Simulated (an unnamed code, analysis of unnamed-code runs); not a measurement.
# Cr on the Ga site in GaP: charge-transition level against experiment, part 2 of 2

Subject: Cr on the Ga site in GaP. Wanted: its charge-transition level, in one set-up (PBE, 64-site cell, PBE lattice, 420 eV, k: the single point 1/4 1/4 1/4 then 2x2x2 shifted 0.5 0.5 0.5, symmetric start). The model is a cell of 64 host atoms with 1 Ga taken out and 1 Cr put in. The level is the Fermi energy at which two charge states have equal formation energy, after a correction for the images of the charge. Another start tests whether the structure found is the lowest.

unnamed code; PBE, 64-site cell, PBE lattice, 420 eV, k: the single point 1/4 1/4 1/4 then 2x2x2 shifted 0.5 0.5 0.5, symmetric start.

So far: The starting structure; Relaxation, charge +1.

### 3. Relaxation, charge −1

Level of this step: plane-wave PAW DFT, PBE; relaxation of all atoms of a defect supercell (unnamed code).

Input file relax2/input.yaml:

```yaml
relax:
  f_tol: 0.02
  max_steps: 80
  escape_saddle: false
crystal:
  lattice:
    - [11.01025696, 0.0, 0.0]
    - [0.0, 0.0, -11.01025696]
    - [0.0, 11.01025696, 0.0]
  atoms:
    - { symbol: Ga, position: [0.0, 0.0, 0.0] }
    - { symbol: Ga, position: [0.0, 0.25, 0.25] }
[... 9 atom lines left out ...]
    - { symbol: Ga, position: [0.25, 0.25, 0.5] }
[... 3 atom lines left out ...]
    - { symbol: P, position: [0.375, 0.375, 0.625] }
[... 2 atom lines left out ...]
    - { symbol: Ga, position: [0.25, 0.5, 0.25] }
[... 3 atom lines left out ...]
    - { symbol: P, position: [0.375, 0.625, 0.375] }
[... 4 atom lines left out ...]
    - { symbol: Ga, position: [0.25, 0.75, 0.5] }
[... 5 atom lines left out ...]
    - { symbol: Ga, position: [0.5, 0.25, 0.25] }
[... 3 atom lines left out ...]
    - { symbol: P, position: [0.625, 0.375, 0.375] }
[... 11 atom lines left out ...]
    - { symbol: Ga, position: [0.5, 0.75, 0.25] }
[... 6 atom lines left out ...]
    - { symbol: Cr, position: [0.5, 0.5, 0.5], spin: 4.0 }
    - { symbol: Ga, position: [0.5, 0.75, 0.75] }
[... 1 atom line left out ...]
    - { symbol: Ga, position: [0.75, 0.75, 0.5] }
    - { symbol: P, position: [0.625, 0.625, 0.625] }
[... 2 atom lines left out ...]
    - { symbol: P, position: [0.875, 0.875, 0.625] }
  host:
    repeats: [2, 2, 2]
    atoms:
      - { symbol: Ga, position: [0.0, 0.0, 0.0] }
      - { symbol: Ga, position: [0.0, 0.5, 0.5] }
      # ... 6 more atoms of the perfect host
total_charge: -1
basis:
  ecutwfc: 420
  xc_grid: 2
hamiltonian:
  xc: pbe
kpoints:
  mp_grid: { grid: [1, 1, 1], shift: [0.25, 0.25, 0.25] }
magnetization:
  spin_polarized: true
  initial_magnetization: 4
  spin_locking: { lock_magnetization: hard }
scf:
  occupations: { method: fermi_dirac, width: 0.01 }
  max_iter: 120
output:
  forces: true
  charged_corrections:
    epsilon: 10.62
    static_epsilon: 12.85
    defect_position: [0.5, 0.5, 0.5]
checkpoint:
  write: "../relax2.run"
  compress: false
  write_wavefunctions: true
  write_every: 100000
```

Started as:

```
$ dft run input.yaml --threads 4 --pin off --max-ram 7536MiB --backend cpu --events-out ev --progress --plain --runs-dir out
```

Numbers of over 12 decimals in the logs are rounded to 6 here.

What it wrote:

```text
[...]
Crystal: 64 atoms, lattice volume = 1334.727 Å³
Basis set: ecut = 420 eV, 26001 PW (Γ), exchange–correlation on 150×150×150 points (8 copies of the dense FFT grid, shifted against one another)
Bands: 355, of which v1, the nominal top of the filled ones, is band 289 counted from 1 (288 counted from 0)
Symmetry: 6 space group operations
k-points: 1
[...]
Starting moments: Σ|m| = 4 μB on 1 of 64 sites
[...]
SCF iter   1: F=—  HF=-144860.501986 eV  |F-HF|=—  |Δ(HF+E_count)|=         —  Δρ=2.58e-2 (↑2.58e-2 ↓2.30e-2)  dr2=3.84e1  dr2_m=2.68e-1  M=4.000 μB ∫|m|=4.251 μB  β_m=0.30  ethr=3.10e-3  ⟨swp⟩=8.0  Hψ=2896  notcnv=0
[...]
spin=Collinear: Kerker preconditioning applied to the charge; magnetization (m = ρ↑ − ρ↓) channel mixes plain (no charge-response kernel on spin).
[...]
F+E_penalty+E_count = -144851.43302430 eV   max|allowed force component| = 5.867e-3 eV/Å
  atoms:
    - { symbol: Ga, position: [4.707745467526387e-5, 4.7077454675263826e-5, 4.7077454675263866e-5] }
    - { symbol: Ga, position: [0.000388, 0.250469, 0.250469] }
[...]
- { symbol: P, position: [0.375602, 0.375602, 0.622707] }
[...]
- { symbol: P, position: [0.375602, 0.622707, 0.375602] }
[...]
- { symbol: Ga, position: [0.251281, 0.498382, 0.748808] }
    - { symbol: Ga, position: [0.251281, 0.748808, 0.498382] }
[...]
- { symbol: P, position: [0.622707, 0.375602, 0.375602] }
[...]
- { symbol: Ga, position: [0.498382, 0.251281, 0.748808] }
    [... 1 atom left out ...]
    - { symbol: Ga, position: [0.748808, 0.251281, 0.498382] }
    [... 5 atoms left out ...]
    - { symbol: Ga, position: [0.498382, 0.748808, 0.251281] }
    [... 6 atoms left out ...]
    - { symbol: Cr, position: [0.500501, 0.500501, 0.500501] }
    [... 3 atoms left out ...]
    - { symbol: P, position: [0.624907, 0.624907, 0.624907] }
    [... 3 atoms left out ...]
[key lines of the parts left out:]
SCF converged after 9 iterations
Magnetization: 4.0000 μB (291.0000 up, 287.0000 down)
Free energy (F): -144851.433024 eV
Fermi energy:    7.675256 (↑ 7.675256, ↓ 7.448908) eV
```

Run time: 4.5 min. Hardware: 4 threads of Arm Neoverse V1, shared host; peak memory 4.8 GiB; 18 min of CPU time.

The steps of the relaxation:

```tsv
step	energy less that of the first step (eV)	largest force component (eV/Å)
1	0.0000	0.2708
2	-0.0504	0.0561
3	-0.0526	0.0059
```

Forces are held to the 6 operations that the run works with; a distortion that breaks them can't arise in this run.

The atoms that moved most (Å):

```tsv
atom	dx	dy	dz	length
Ga60	-0.008	0.028	0.008	0.030
Ga59	-0.008	-0.008	-0.028	0.030
Ga58	0.028	-0.008	0.008	0.030
P38	-0.025	0.007	-0.007	0.027
P16	0.007	-0.025	-0.007	0.027
P23	0.007	0.007	0.025	0.027
Ga50	-0.018	0.014	0.013	0.026
Ga51	-0.013	0.014	0.018	0.026
```

Neighbours of Cr57 at the end:

```tsv
atom	distance (Å)
P23	2.365
P38	2.365
P16	2.365
P61	2.372
Ga27	3.874
Ga51	3.874
Ga50	3.874
Ga28	3.874
Ga42	3.874
Ga44	3.874
Ga59	3.874
Ga60	3.874
Ga58	3.874
Ga19	3.892
Ga34	3.892
Ga12	3.892
```

This step gave:

```yaml
free_energy: -144851.4330 eV
smearing_term_ts: 0.01386 eV
total_moment: 4 μB
integral_of_the_absolute_spin_density: 4.360 μB
spin_contamination: 0.1291
```

The relaxation ends 0.8 meV an atom lower, with a largest force component of 0.0059 eV/Å.

### 4. Single point, charge +1

The relaxed structure is kept, and the final numbers are taken at the final level and k-points.

This step: plane-wave PAW DFT, PBE; single point of a defect supercell.

Input file point0/input.yaml:

```yaml
crystal:
  lattice:
    - [11.01025696, 0.0, 0.0]
    - [0.0, 0.0, -11.01025696]
    - [0.0, 11.01025696, 0.0]
  atoms:
    - { symbol: Ga, position: [0.000165233, 0.000165233, 0.000165233] }
    - { symbol: Ga, position: [0.000506903, 0.250068601, 0.250068601] }
[... 9 atom lines left out ...]
    - { symbol: Ga, position: [0.249872371, 0.249872371, 0.499038408] }
[... 3 atom lines left out ...]
    - { symbol: P, position: [0.378506604, 0.378506604, 0.623142017] }
[... 2 atom lines left out ...]
    - { symbol: Ga, position: [0.249872371, 0.499038408, 0.249872371] }
[... 3 atom lines left out ...]
    - { symbol: P, position: [0.378506604, 0.623142017, 0.378506604] }
[... 4 atom lines left out ...]
    - { symbol: Ga, position: [0.249725037, 0.750841657, 0.502663211] }
[... 5 atom lines left out ...]
    - { symbol: Ga, position: [0.499038408, 0.249872371, 0.249872371] }
[... 3 atom lines left out ...]
    - { symbol: P, position: [0.623142017, 0.378506604, 0.378506604] }
[... 18 atom lines left out ...]
    - { symbol: Cr, position: [0.497163858, 0.497163858, 0.497163858], spin: 2.0 }
    - { symbol: Ga, position: [0.498487546, 0.749227289, 0.749227289] }
    - { symbol: Ga, position: [0.749227289, 0.498487546, 0.749227289] }
    - { symbol: Ga, position: [0.749227289, 0.749227289, 0.498487546] }
    - { symbol: P, position: [0.618258844, 0.618258844, 0.618258844] }
[... 2 atom lines left out ...]
    - { symbol: P, position: [0.873769907, 0.873769907, 0.624964546] }
  host:
    repeats: [2, 2, 2]
    atoms:
      - { symbol: Ga, position: [0.0, 0.0, 0.0] }
      - { symbol: Ga, position: [0.0, 0.5, 0.5] }
      # ... 6 more atoms of the perfect host
total_charge: 1
basis:
  ecutwfc: 420
  xc_grid: 2
hamiltonian:
  xc: pbe
kpoints:
  mp_grid: { grid: [2, 2, 2], shift: [0.5, 0.5, 0.5] }
magnetization:
  spin_polarized: true
  initial_magnetization: 2
  spin_locking: { lock_magnetization: hard }
scf:
  occupations: { method: fermi_dirac, width: 0.01 }
  max_iter: 120
output:
  forces: true
  charged_corrections:
    epsilon: 10.62
    static_epsilon: 12.85
    defect_position: [0.5, 0.5, 0.5]
  eigenvalues: true
checkpoint:
  read: "../relax0.run"
  write: "../point0.run"
  compress: false
  write_wavefunctions: true
  write_every: 100000
```

What it wrote:

```text
[...]
Crystal: 64 atoms, lattice volume = 1334.727 Å³
Basis set: ecut = 420 eV, 26001 PW (Γ), exchange–correlation on 150×150×150 points (8 copies of the dense FFT grid, shifted against one another)
Bands: 353, of which v1, the nominal top of the filled ones, is band 288 counted from 1 (287 counted from 0)
Symmetry: 6 space group operations
[...]
k-points: 2 of 8 (time reversal used)
[...]
Starting moments: Σ|m| = 2 μB on 1 of 64 sites; this step starts from the density that it was given
[...]
iter 1 solved again at ethr=1.06e-5 eV; its pass at ethr=3.10e-3 eV (dr2=6.11e-2 eV) is discarded
[...]
atom  16  P     -0.01590498    -0.10103784     0.01590498
  [... 6 atoms left out ...]
  atom  23  P     -0.01590498    -0.01590498     0.10103784
  [... 10 atoms left out ...]
  atom  34  Ga    -0.03102094     0.02244410    -0.02244410
  [... 3 atoms left out ...]
  atom  38  P     -0.10103784    -0.01590498     0.01590498
  [... 18 atoms left out ...]
  atom  57  Cr     0.07834436     0.07834436    -0.07834436
  atom  58  Ga    -0.03307929    -0.01789785     0.01789785
  atom  59  Ga    -0.01789785    -0.01789785     0.03307929
  atom  60  Ga    -0.01789785    -0.03307929     0.01789785
  atom  61  P      0.07597424     0.07597424    -0.07597424
  [... 3 atoms left out ...]
  max |Σ_I F_I| component: 6.55e-5 eV/Å
--- Charged-cell corrections in eV (Makov–Payne, q = +1.000 e, ε = 10.620 of the electrons, 12.850 with the ions) ---
[...]
E_corr1          = +0.174705  (monopole, q²α_M/2εL)
  F Makov-Payne    = n/a  (the rows are of the electrons' constant alone; dft place-levels tells what screens the charge)
[...]
--- Band table (eV) ---
[...]
[... further k-points left out ...]
[key lines of the parts left out:]
SCF converged after 9 iterations
Magnetization: 2.0000 μB (289.0000 up, 287.0000 down)
Free energy (F): -144866.093482 eV
Fermi energy:    6.761273 (↑ 6.757772, ↓ 7.047967) eV
```

It took 2.9 min on 4 threads; peak memory 4.9 GiB; 11 min of CPU time.

Read from the output:

```yaml
free_energy: -144866.0935 eV
total_moment: 2 μB
integral_of_the_absolute_spin_density: 2.900 μB
spin_contamination: 0.1694
```

The series, run alike:

```tsv
run	outcome	energy less the first (eV)	moment (μB)	time
single point, charge +1	converged	0.0000	2.00	2.9 min
single point, charge 0	converged	7.1461	3.00	3.2 min
```

### 5. Single point, charge −1

This step: plane-wave PAW DFT, PBE; single point of a defect supercell.

Input file point2/input.yaml:

```yaml
crystal:
  lattice:
    - [11.01025696, 0.0, 0.0]
    - [0.0, 0.0, -11.01025696]
    - [0.0, 11.01025696, 0.0]
  atoms:
    - { symbol: Ga, position: [4.7077e-05, 4.7077e-05, 4.7077e-05] }
    - { symbol: Ga, position: [0.000388348, 0.250469079, 0.250469079] }
[... 13 atom lines left out ...]
    - { symbol: P, position: [0.375602115, 0.375602115, 0.622707072] }
[... 6 atom lines left out ...]
    - { symbol: P, position: [0.375602115, 0.622707072, 0.375602115] }
[... 3 atom lines left out ...]
    - { symbol: Ga, position: [0.251281224, 0.498382495, 0.748808447] }
    - { symbol: Ga, position: [0.251281224, 0.748808447, 0.498382495] }
[... 9 atom lines left out ...]
    - { symbol: P, position: [0.622707072, 0.375602115, 0.375602115] }
[... 3 atom lines left out ...]
    - { symbol: Ga, position: [0.498382495, 0.251281224, 0.748808447] }
[... 1 atom line left out ...]
    - { symbol: Ga, position: [0.748808447, 0.251281224, 0.498382495] }
[... 5 atom lines left out ...]
    - { symbol: Ga, position: [0.498382495, 0.748808447, 0.251281224] }
    - { symbol: Ga, position: [0.748808447, 0.498382495, 0.251281224] }
[... 5 atom lines left out ...]
    - { symbol: Cr, position: [0.500500976, 0.500500976, 0.500500976], spin: 4.0 }
[... 1 atom line left out ...]
    - { symbol: Ga, position: [0.749305146, 0.502516424, 0.749305146] }
[... 1 atom line left out ...]
    - { symbol: P, position: [0.624907143, 0.624907143, 0.624907143] }
[... 2 atom lines left out ...]
    - { symbol: P, position: [0.875343997, 0.875343997, 0.624964078] }
  host:
    repeats: [2, 2, 2]
    atoms:
      - { symbol: Ga, position: [0.0, 0.0, 0.0] }
      - { symbol: Ga, position: [0.0, 0.5, 0.5] }
      # ... 6 more atoms of the perfect host
total_charge: -1
basis:
  ecutwfc: 420
  xc_grid: 2
hamiltonian:
  xc: pbe
kpoints:
  mp_grid: { grid: [2, 2, 2], shift: [0.5, 0.5, 0.5] }
magnetization:
  spin_polarized: true
  initial_magnetization: 4
  spin_locking: { lock_magnetization: hard }
scf:
  occupations: { method: fermi_dirac, width: 0.01 }
  max_iter: 120
output:
  forces: true
  charged_corrections:
    epsilon: 10.62
    static_epsilon: 12.85
    defect_position: [0.5, 0.5, 0.5]
  eigenvalues: true
checkpoint:
  read: "../relax2.run"
  write: "../point2.run"
  compress: false
  write_wavefunctions: true
  write_every: 100000
```

What it wrote:

```text
[...]
Crystal: 64 atoms, lattice volume = 1334.727 Å³
Basis set: ecut = 420 eV, 26001 PW (Γ), exchange–correlation on 150×150×150 points (8 copies of the dense FFT grid, shifted against one another)
Bands: 355, of which v1, the nominal top of the filled ones, is band 289 counted from 1 (288 counted from 0)
Symmetry: 6 space group operations
[...]
k-points: 2 of 8 (time reversal used)
[...]
SCF iter   8: F=-144851.430168 eV  HF=-144851.430168 eV  |F-HF|=7.63e-8  |Δ(HF+E_count)|=   3.91e-7  Δρ=1.46e-6 (↑1.46e-6 ↓1.37e-6)  dr2=9.43e-8  dr2_m=1.82e-9  M=4.000 μB ∫|m|=4.389 μB  ethr=1.73e-11  ⟨swp⟩=4.2  Hψ=6159  notcnv=0
SCF 1 converged in 8 iterations: F = -144851.430168 eV  dr2 = 9.43e-8
[...]
SCF converged after 8 iterations
[...]
Magnetization: 4.0000 μB (291.0000 up, 287.0000 down)
[...]
[... 6 atoms left out ...]
  atom  23  P     -0.00753476    -0.00753476     0.03286044
  [... 3 atoms left out ...]
  atom  27  Ga    -0.01211905    -0.00419566     0.02201094
  [... 10 atoms left out ...]
  atom  38  P     -0.03286044    -0.00753476     0.00753476
  [... 3 atoms left out ...]
  atom  42  Ga    -0.02201094    -0.00419566     0.01211905
  [... 1 atom left out ...]
  atom  44  Ga    -0.00419566    -0.02201094     0.01211905
  [... 5 atoms left out ...]
  atom  50  Ga    -0.02201094    -0.01211905     0.00419566
  atom  51  Ga    -0.00419566    -0.01211905     0.02201094
  [... 5 atoms left out ...]
  atom  57  Cr     0.03642284     0.03642284    -0.03642284
  [... 3 atoms left out ...]
  atom  61  P      0.02033271     0.02033271    -0.02033271
  [... 3 atoms left out ...]
  max |Σ_I F_I| component: 8.70e-5 eV/Å
--- Charged-cell corrections in eV (Makov–Payne, q = -1.000 e, ε = 10.620 of the electrons, 12.850 with the ions) ---
[...]
E_corr1          = +0.174705  (monopole, q²α_M/2εL)
[...]
--- Band table (eV) ---
[...]
[... further k-points left out ...]
[key lines of the parts left out:]
Free energy (F): -144851.430168 eV
Fermi energy:    7.660604 (↑ 7.660604, ↓ 7.443669) eV
```

Run time: 3 min. Hardware: 4 threads; peak memory 4.9 GiB.

This step gave:

```
free energy                           : -144851.4302 eV
smearing term TS                      : 0.007721 eV
total moment                          : 4 μB
integral of the absolute spin density : 4.378 μB
spin contamination                    : 0.1320
```

### 6. Charge-transition levels

A charged cell feels its images and has its own zero of potential; this step corrects both and places the level between the host's band edges.

This step: place-levels on PBE runs: charge-transition levels with image-charge correction and potential alignment at the atomic sites.

Input file levels.yaml:

```yaml
host:
  run: host.point.run
  levels_from: { run: edges.run }
states: [point0.run, point1.run, point2.run]
geometry_from:
  point0.run: relax0.run
  point1.run: relax1.run
  point2.run: relax2.run
  host.point.run: host.relax.run
```

Started as:

```
$ dft place-levels levels.yaml -- --threads 4 --pin off --max-ram 7536MiB
```

What it wrote:

```text
(+1/0) 0.316 eV above the valence edge, 1.266 eV under the conduction edge
(0/-1) 0.923 eV above the valence edge, 0.659 eV under the conduction edge
  edges by pbe of host.levels_from (edges.run), its mesh sampled to repeats of 27.25 Å (the valence edge +0.221 eV and the conduction edge -0.126 eV from those of the host's own run), gap 1.582 eV; the host is sampled to repeats of 31.14 Å
  the defect's cells are sampled to repeats of 31.14 Å, like sampling
  charge +1: -144865.9790 eV with its correction of +0.114 eV, at epsilon 12.85, aligned at sites: -0.0300 eV, mean over 35 atomic sites at or beyond 5.51 Å from the defect at [0.5000, 0.5000, 0.5000], with +0.000000 for the charge's moments and without [...]
  charge 0: +0.000 eV for its dipole among its images, +0.000 omitted
  charge -1: -144851.3089 eV with its correction of +0.121 eV, at epsilon 12.85, aligned at sites: +0.0231 eV, mean over 35 atomic sites at or beyond 5.51 Å from the defect at [0.5000, 0.5000, 0.5000], with +0.000000 for the charge's moments and without [...]
  states[2] (point2.run): levels filled in part (TS 0.008 eV): its energy is of no whole electron's
  of states[0] (point0.run): how wide its charge is, is not read beside other atoms or cores, and a band state would take no correction. [...]
[...]
```

Run time: 0.28 s. Hardware: 4 threads.

Read from the output:

| Quantity | Value |
| --- | --- |
| gap | 1.582 eV |

### 7. Results

```
static dielectric constant used             : 12.8
band gap of the host                        : 1.58 eV
(plus 1/0) level above the valence-band top : 0.32 eV
(0/-1) level above the valence-band top     : 0.92 eV
time of the whole chain                     : 26 min on 4 threads
```

What this shows: (0/-1) level above the valence-band top: computed 0.92 eV, measured 1.125 eV; 0.20 eV below the measurement. (+1/0) level above the valence-band top: computed 0.32 eV, measured 0.5 eV; 0.18 eV below the measurement. The level is counted in a gap of 1.58 eV, and the correction is screened by a dielectric constant of 12.8 from a linear-response run on the host (PBE). Levels hang on the band edges, which semilocal functionals place too close together. The total moment is locked at the high-spin value, which doesn't force the spin onto the d shell; spin-orbit coupling, which lowers the gap of these hosts' heavier members, is left out. Limits: the total moment of each charge state is locked at an assumed value.

[Logs are printed without paths, hosts, clocks, repeated set-up lines and the standing remarks that a program may print on its own settings, such as how far it seeks lower states.]

[Hosts, paths, dates, database ids (printed as entryN), source tags and the programs' standing remarks are cut or masked in the printed files.]

[For some hosts the program warned that the k-mesh of the response run may be too coarse for force constants and the static dielectric constant; such warnings are not shown here.]
